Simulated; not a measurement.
# Charge state 0 of Mg_i (void) in GaN (P6_3mc), part 2 of 2

Aim: the structure, spin and electronic states of Mg_i (void) in GaN (P6_3mc) with charge 0. The model is a cell of 72 host atoms with 1 Mg put in.

Plane-wave PAW DFT, r2SCAN; relaxation and single points of a defect supercell.

So far: The structure; Relaxing the atoms, r2SCAN.

### 2. Relaxing the atoms, r2SCAN (continued)

Level of this step: plane-wave PAW DFT, r2SCAN; relaxation of all atoms of a defect supercell; PAW set soft_1.

Relaxation path:

| step | energy less that of the first step (eV) | largest force component (eV/Å) |
| --- | --- | --- |
| 1 | 0.0000 | 7.7877 |
| 2 | -4.3323 | 2.6427 |
| 3 | -5.2727 | 0.4299 |
| 4 | -5.3203 | 0.1489 |
| 5 | -5.3250 | 0.1228 |
| 6 | -5.3272 | 0.0457 |
| 7 | -5.3284 | 0.0109 |

The atoms that moved most (Å, from the sites as typed, ahead of the random displacement, the mean shift of all atoms taken out):

| atom | dx | dy | dz | length |
| --- | --- | --- | --- | --- |
| Ga70 | -0.001 | 0.208 | -0.147 | 0.255 |
| Ga38 | -0.183 | -0.102 | -0.145 | 0.255 |
| Ga62 | 0.185 | -0.102 | -0.139 | 0.253 |
| Ga41 | -0.091 | 0.051 | 0.103 | 0.147 |
| Ga33 | -0.002 | -0.100 | 0.105 | 0.145 |
| Ga65 | 0.087 | 0.049 | 0.104 | 0.144 |
| N63 | 0.101 | -0.057 | -0.077 | 0.139 |
| N55 | 0.005 | 0.114 | -0.075 | 0.137 |

The largest force component ends at 0.0109 eV/Å, within the tolerance of 0.02 eV/Å. The energy fell by 5.33 eV, counted from the randomly displaced start.

Neighbours of Mg73 at the end:

| atom | distance (Å) |
| --- | --- |
| N60 | 2.030 |
| N68 | 2.030 |
| N36 | 2.032 |
| Ga38 | 2.347 |
| Ga62 | 2.349 |
| Ga70 | 2.350 |
| N39 | 2.403 |
| N47 | 2.410 |
| N71 | 2.411 |

### 3. Single point

The relaxed structure is kept and the sampling changed to a 2×2×2 shifted mesh. This run also reports how far each state near the gap is spread.

The sampling is now a 2×2×2 shifted mesh.

Contents of q0.point/input.yaml:

```yaml
crystal:
  checkpoint: "../q0.relax.run"
  host: checkpoint
basis:
  ecutwfc: 500
  xc_grid: 2
hamiltonian:
  xc: r2scan
  pseudopotentials: { kind: paw, paw: { folder: soft_1 } }
kpoints:
  mp_grid: { grid: [2, 2, 2], shift: [0.5, 0.5, 0.5] }
scf:
  occupations: { method: fermi_dirac, width: 0.01 }
  max_iter: 80
output:
  forces: true
  eigenvalues: true
  charged_corrections:
    epsilon: [5.83, 5.83, 6.02]
    static_epsilon: [10.1, 10.1, 11.19]
    defect_position: [0.666667, 0.666667, 0.09375]
  eigenstates: { localisation: true }
  populations: true
  band_densities: [{ bands: [v1, v1] }, { bands: [c1, c1] }]
  write_density: true
  write_potential: true
  volumetric_format: npy
  elf: true
checkpoint:
  read: "../q0.relax.run"
  write: "../q0.point.run"
  compress: false
  write_wavefunctions: false
  write_every: 100000
```

Command:

```sh
$ dft run input.yaml --threads 4 --pin off --max-ram 15073MiB --backend cpu --events-out ev --progress --plain --runs-dir out
```

Numbers of over 12 decimals in the logs are rounded to 6 here.

What it wrote:

```text
[...]
crystal.checkpoint: the structure is that of <dir>, a `relax` run, at its step 7: its result, under r2scan at a charge of 0 e; 73 atoms read, 0 with a starting moment; crystal.structure_sha256 for this input is
[...]
Crystal: 73 atoms, lattice volume = 818.845 Å³
Basis set: ecut = 500 eV, 20899 PW (Γ), exchange–correlation on 144×144×160 points (8 copies of the dense FFT grid, shifted against one another)
Bands: 402, of which v1, the nominal top of the filled ones, is band 329 counted from 1 (328 counted from 0)
Symmetry: 1 space group operations
[...]
k-points: 4 of 8 (time reversal used)
[...]
Stability of the state it starts from, as read at its close in the unpolarized treatment: not read negative (Ritz values of 1 − χ₀K, real part plus size of imaginary part, from 1.1 to 1.4, by its mixing steps under no symmetry)
[...]
SCF iter   7: F=-152270.004612 eV  HF=-152270.004612 eV  |F-HF|=5.91e-8  |Δ(HF+E_count)|=   4.02e-8  Δρ=3.38e-6  dr2=9.17e-8  dr2_τ=1.39e-8  ethr=1.52e-11  ⟨swp⟩=7.0  Hψ=11128  notcnv=0
SCF 1 converged in 7 iterations: F = -152270.004612 eV  dr2 = 9.17e-8
[...]
SCF converged after 7 iterations
Free energy (F): -152270.004612 eV
[...]
Internal energy: -152270.004612 eV  (E = F + TS)
E sigma→0 (E₀):  -152270.004612 eV
Fermi energy:    13.757564 eV
[...]
--- Forces (eV/Å), atoms counted from 1 ---
  atom   1  Ga    -0.01466359     0.02023402     0.01458464
  atom   2  Ga     0.02451798    -0.01620027     0.00739503
  [... 33 atoms left out ...]
  atom  36  N      0.07772424     0.00895016    -0.03672346
  [... 1 atom left out ...]
  atom  38  Ga     0.06691388     0.01319509     0.00037946
  atom  39  N     -0.02464816     0.01415369     0.01060245
  [... 7 atoms left out ...]
  atom  47  N      0.02385299    -0.00706672     0.03577904
  [... 12 atoms left out ...]
  atom  60  N     -0.01345846     0.00057578    -0.03894777
  [... 1 atom left out ...]
  atom  62  Ga    -0.01406949    -0.00991429    -0.01796237
  [... 5 atoms left out ...]
  atom  68  N      0.02566748    -0.03952954    -0.02820428
  [... 1 atom left out ...]
  atom  70  Ga     0.00774687    -0.04365103     0.02181685
  atom  71  N     -0.03985423     0.00467795     0.01437297
  [... 1 atom left out ...]
  atom  73  Mg    -0.01285823     0.00970188    -0.00076609
  max |Σ_I F_I| component: 4.23e-3 eV/Å
--- Band table (eV) ---
[...]
[... further k-points left out ...]
--- Löwdin populations: 73 sites ---
  site symbol       q [e]
     0     Ga     12.1624
     1     Ga     12.1604
  [... 33 atoms left out ...]
    35      N      5.9242
  [... 1 atom left out ...]
    37     Ga     12.2901
    38      N      5.8621
  [... 7 atoms left out ...]
    46      N      5.8616
  [... 12 atoms left out ...]
    59      N      5.9248
  [... 1 atom left out ...]
    61     Ga     12.2916
  [... 5 atoms left out ...]
    67      N      5.9246
  [... 1 atom left out ...]
    69     Ga     12.2900
    70      N      5.8611
  [... 1 atom left out ...]
    72     Mg      8.2805
  spilling = 0.001848 (of n_electrons = 658.000000)
--- Band densities, each state counted as filled ---
  window                                       electrons  max residual (eV)  cut levels
  bands: [v1, v1]                               2.000000             2.8e-9           0
  bands: [c1, c1]                               2.000000             1.7e-4           0
```

It took 3.4 min on 4 threads of Arm Neoverse V1, shared host; peak memory 7.3 GiB.

Under r2SCAN at a 2×2×2 shifted mesh the largest force component on this structure is 0.08 eV/Å.

From eigenstates.tsv, first k-point; energies on the run's zero. The participation number counts the atoms that a state is spread over, of 73; bands count from 0.

| spin | band | energy (eV) | occupation | participation | largest share on | share |
| --- | --- | --- | --- | --- | --- | --- |
| both | 323 | 9.062 | 2.00 | 42.5 | N59 | 0.04 |
| both | 324 | 9.088 | 2.00 | 45.9 | N64 | 0.04 |
| both | 325 | 9.120 | 2.00 | 41.7 | N59 | 0.04 |
| both | 326 | 9.335 | 2.00 | 45.9 | N3 | 0.03 |
| both | 327 | 9.387 | 2.00 | 42.2 | N3 | 0.04 |
| both | 328 | 13.412 | 2.00 | 66.2 | N63 | 0.02 |
| both | 329 | 14.136 | 0.00 | 54.3 | Ga38 | 0.04 |
| both | 330 | 14.229 | 0.00 | 59.6 | N60 | 0.03 |
| both | 331 | 14.420 | 0.00 | 60.9 | Ga33 | 0.03 |
| both | 332 | 14.492 | 0.00 | 65.6 | Ga62 | 0.03 |
| both | 333 | 14.608 | 0.00 | 65.5 | N47 | 0.03 |

Under r2SCAN at the first k-point of a 2×2×2 shifted mesh, the highest filled state is spread over 66 of 73 atoms, and the lowest empty one, 0.72 eV above it, is spread over 54 of 73 atoms.

Valence electrons by atom (Löwdin), nearest atoms first, with the excess over far atoms of the same element, which can also hold differences between inequivalent host sites (the log counts sites from 0):

| atom | distance from the centre (Å) | electrons | excess |
| --- | --- | --- | --- |
| Mg73 | 0.03 | 8.280 | - |
| N68 | 2.04 | 5.925 | 0.102 |
| N60 | 2.05 | 5.925 | 0.102 |
| N36 | 2.05 | 5.924 | 0.101 |
| Ga70 | 2.33 | 12.290 | 0.131 |
| Ga62 | 2.33 | 12.292 | 0.132 |
| Ga38 | 2.34 | 12.290 | 0.131 |
| N39 | 2.39 | 5.862 | 0.039 |

Smooth density of the highest filled band in the ac plane at fractional y = 0.667, through the centre, with atoms of Mg within 0.45 Å of it.

Values in units of 1e-3 Å⁻³, 13 rows by 16 columns, each cell a mean:
```
2.4 0.8 0.8 0.6 1.5 2.8 2.4 1.0 0.8 0.7 1.3 1.0 0.6 0.9 1.4 3.0
2.1 1.0 0.6 0.7 1.4 2.3 2.2 1.3 0.8 1.0 1.3 1.2 0.8 0.9 1.7 2.5
2.8 2.2 1.5 1.6 2.3 2.9 3.0 2.3 1.7 2.1 2.4 2.3 2.0 1.8 2.5 3.0
1.5 0.9 0.6 0.6 1.0 1.5 1.2 0.6 0.6 0.7 1.3 1.2 0.6 0.6 0.7 1.3
1.0 0.6 0.5 0.5 0.7 1.1 0.9 0.5 0.5 0.7 1.2 1.1 0.6 0.5 0.5 0.9
2.2 1.6 1.1 1.3 1.8 2.2 2.2 1.9 1.9 2.4 2.7 2.6 2.1 1.8 2.1 2.4
1.7 1.0 0.6 0.7 1.4 1.8 1.5 1.0 0.9 1.5 2.1 1.8 1.0 0.9 1.2 1.8
1.1 0.5 0.6 0.4 0.8 1.2 0.7 0.5 0.5 0.7 1.6 1.2 0.4 0.6 0.4 1.0
2.6 2.0 1.3 1.5 2.3 2.8 2.7 2.2 2.4 3.6 4.7 4.5 3.3 2.2 2.3 2.7
3.1 2.2 1.2 1.4 2.4 3.3 3.2 2.2 2.3 4.2 6.0 6.0 4.1 2.2 2.3 3.1
1.6 0.7 0.6 0.6 0.9 1.7 1.1 0.5 0.9 0.9 2.1 2.0 0.7 0.9 0.5 1.3
2.8 1.6 0.7 0.9 1.9 2.9 2.4 1.2 0.8 0.8 1.1 0.9 0.8 0.9 1.6 2.8
4.3 2.5 1.2 1.6 3.3 4.6 4.4 2.6 1.8 2.2 1.7 1.7 1.8 1.8 3.5 5.0
```
Columns run along a (9.5 Å), rows up along c (10.4 Å). Atoms in or near the plane, at fractional coordinates: Mg at (0.67, 0.10).

Smooth density of the lowest empty band in the ac plane at fractional y = 0.667, through the centre, with atoms of Mg within 0.45 Å of it.

Values in units of 1e-2 Å⁻³, 13 rows by 16 columns, each cell a mean:
```
0.2 0.1 0.0 0.0 0.1 0.3 0.5 0.3 0.1 0.1 0.1 0.2 0.1 0.1 0.3 0.4
0.2 0.1 0.0 0.0 0.1 0.2 0.3 0.2 0.1 0.1 0.1 0.1 0.1 0.2 0.3 0.3
0.2 0.1 0.1 0.1 0.1 0.2 0.2 0.2 0.1 0.2 0.2 0.2 0.2 0.2 0.3 0.3
0.1 0.1 0.1 0.0 0.1 0.1 0.1 0.1 0.1 0.1 0.2 0.1 0.1 0.1 0.1 0.1
0.1 0.1 0.0 0.0 0.0 0.1 0.1 0.1 0.1 0.1 0.1 0.1 0.0 0.1 0.1 0.1
0.1 0.1 0.0 0.0 0.1 0.2 0.2 0.2 0.2 0.2 0.2 0.2 0.2 0.2 0.2 0.2
0.1 0.1 0.0 0.0 0.1 0.2 0.2 0.1 0.1 0.1 0.2 0.2 0.1 0.1 0.1 0.1
0.1 0.0 0.0 0.1 0.1 0.1 0.1 0.1 0.1 0.1 0.2 0.2 0.1 0.1 0.1 0.1
0.1 0.1 0.1 0.1 0.1 0.2 0.3 0.3 0.4 0.7 0.9 0.8 0.4 0.2 0.1 0.1
0.1 0.1 0.0 0.0 0.1 0.2 0.3 0.3 0.5 1.0 1.3 1.0 0.5 0.2 0.1 0.1
0.1 0.1 0.0 0.0 0.1 0.1 0.1 0.1 0.1 0.3 0.5 0.3 0.1 0.1 0.0 0.1
0.1 0.1 0.1 0.0 0.1 0.2 0.3 0.2 0.1 0.1 0.1 0.1 0.1 0.1 0.1 0.2
0.3 0.1 0.0 0.1 0.2 0.4 0.6 0.4 0.2 0.1 0.1 0.2 0.2 0.2 0.4 0.5
```
Columns run along a (9.5 Å), rows up along c (10.4 Å). Atoms in or near the plane, at fractional coordinates: Mg at (0.67, 0.10).

Electrostatic potential energy in the ac plane at fractional y = 0.667, through the centre, with atoms of Mg within 0.45 Å of it. With pseudopotentials it is smooth inside the atoms' cores, unlike the true potential.

Ten even steps from '0' (1 eV) to '9' (14 eV), each cell a mean:
```
887311588886324677777632478
998756799987656899998755689
999888999998878999999887899
999878899998877899999877889
987534688987534688987534688
986200478986201478886201478
987311589987312589987311589
998756799998756799998756799
999888999999888999999888999
999888899999878899999878899
987645689987534688987534689
986301478986301478986301478
987311589987412589987412589
998756799998766899998766799
999888999999888999999888999
998877899998777899999877889
887534688886434789987633578
886201478876202578887411478
987312589987424666666533589
998756799998766531124666899
999888999999987400001578999
999878899999886300000578999
887534688887765300001466788
886200478876434531124533578
```
Columns run along a (9.5 Å; values clipped at the 3rd and 97th percentile), rows up along c (10.4 Å). Atoms in or near the plane, at fractional coordinates: Mg at (0.67, 0.10).

From the caveats of place-levels on the r2SCAN run of this state at a 2×2×2 shifted mesh, each cut to its opening words:

- charge 0: a band-filling correction moves a carrier to the host's band edge, which changes its energy by -1.365 eV
- charge 0: its alignment with the host at atomic sites is doubtful: the mean over the far sites moves by -0.0887 eV from their farther parts to their nearer, more than [...]
- charge 0: its displacements don't fall off away from the defect: farther atoms stand 0.029 Å off the host's places

### 4. What came out

```json
{
 "charge": "0",
 "total moment": "none, the run has no spin polarisation",
 "energy gained in the first finished relaxation of this state as set up": "5.33 eV, from the start as set up",
 "largest displacement from the places given at the start": "0.26 Å",
 "neighbours of Mg73": "N 2.03, N 2.03, N 2.03, Ga 2.35, Ga 2.35, Ga 2.35, N 2.40, N 2.41 Å",
 "highest filled state at the first k-point": "spread over 66 of 73 atoms",
 "lowest empty state at the first k-point": "0.72 eV above it, spread over 54 of 73 atoms"
}
```

In words: At charge 0 the cell relaxes by 5.33 eV from its start (a figure that depends in part on that start) in its first finished relaxation; after the last one (r2SCAN) atoms stand up to 0.26 Å from the places given at the start; at the first k-point the highest filled state is spread over 66 of 73 atoms and the lowest empty one lies 0.72 eV above it. place-levels (r2SCAN) holds charge 0 at 0 μB (lowest) and 2 μB (0.79 eV over the lowest), and puts (+1/0) at 2.36 eV (with band filling) (no change of the lowest state) above the valence top, with a gap of 2.35 eV. The energy fell by 5.328 eV from the randomly displaced start; against the sites as typed, Ga70 ends farthest off, by 0.26 Å, once the mean shift is taken out. Under r2SCAN at a 2×2×2 shifted mesh, the place-levels run that reads this state adds a band-filling term of -1.36 eV, which it does where it finds carriers beyond a band edge of the host. Keep in mind: r2SCAN makes the gap too small and tends to spread out bound carriers.

[Logs are printed without paths, hosts, clocks, repeated set-up lines and the standing remarks that a program may print on its own settings, such as how far it seeks lower states.]

[Hosts, paths, dates, database ids (printed as entryN), source tags and the programs' standing remarks are cut or masked in the printed files.]

[A defect's name tells the site on which it was built; relaxed atoms can leave that site.]

[For some hosts the program warned that the k-mesh of the response run may be too coarse for force constants and the static dielectric constant; such warnings are not shown here.]
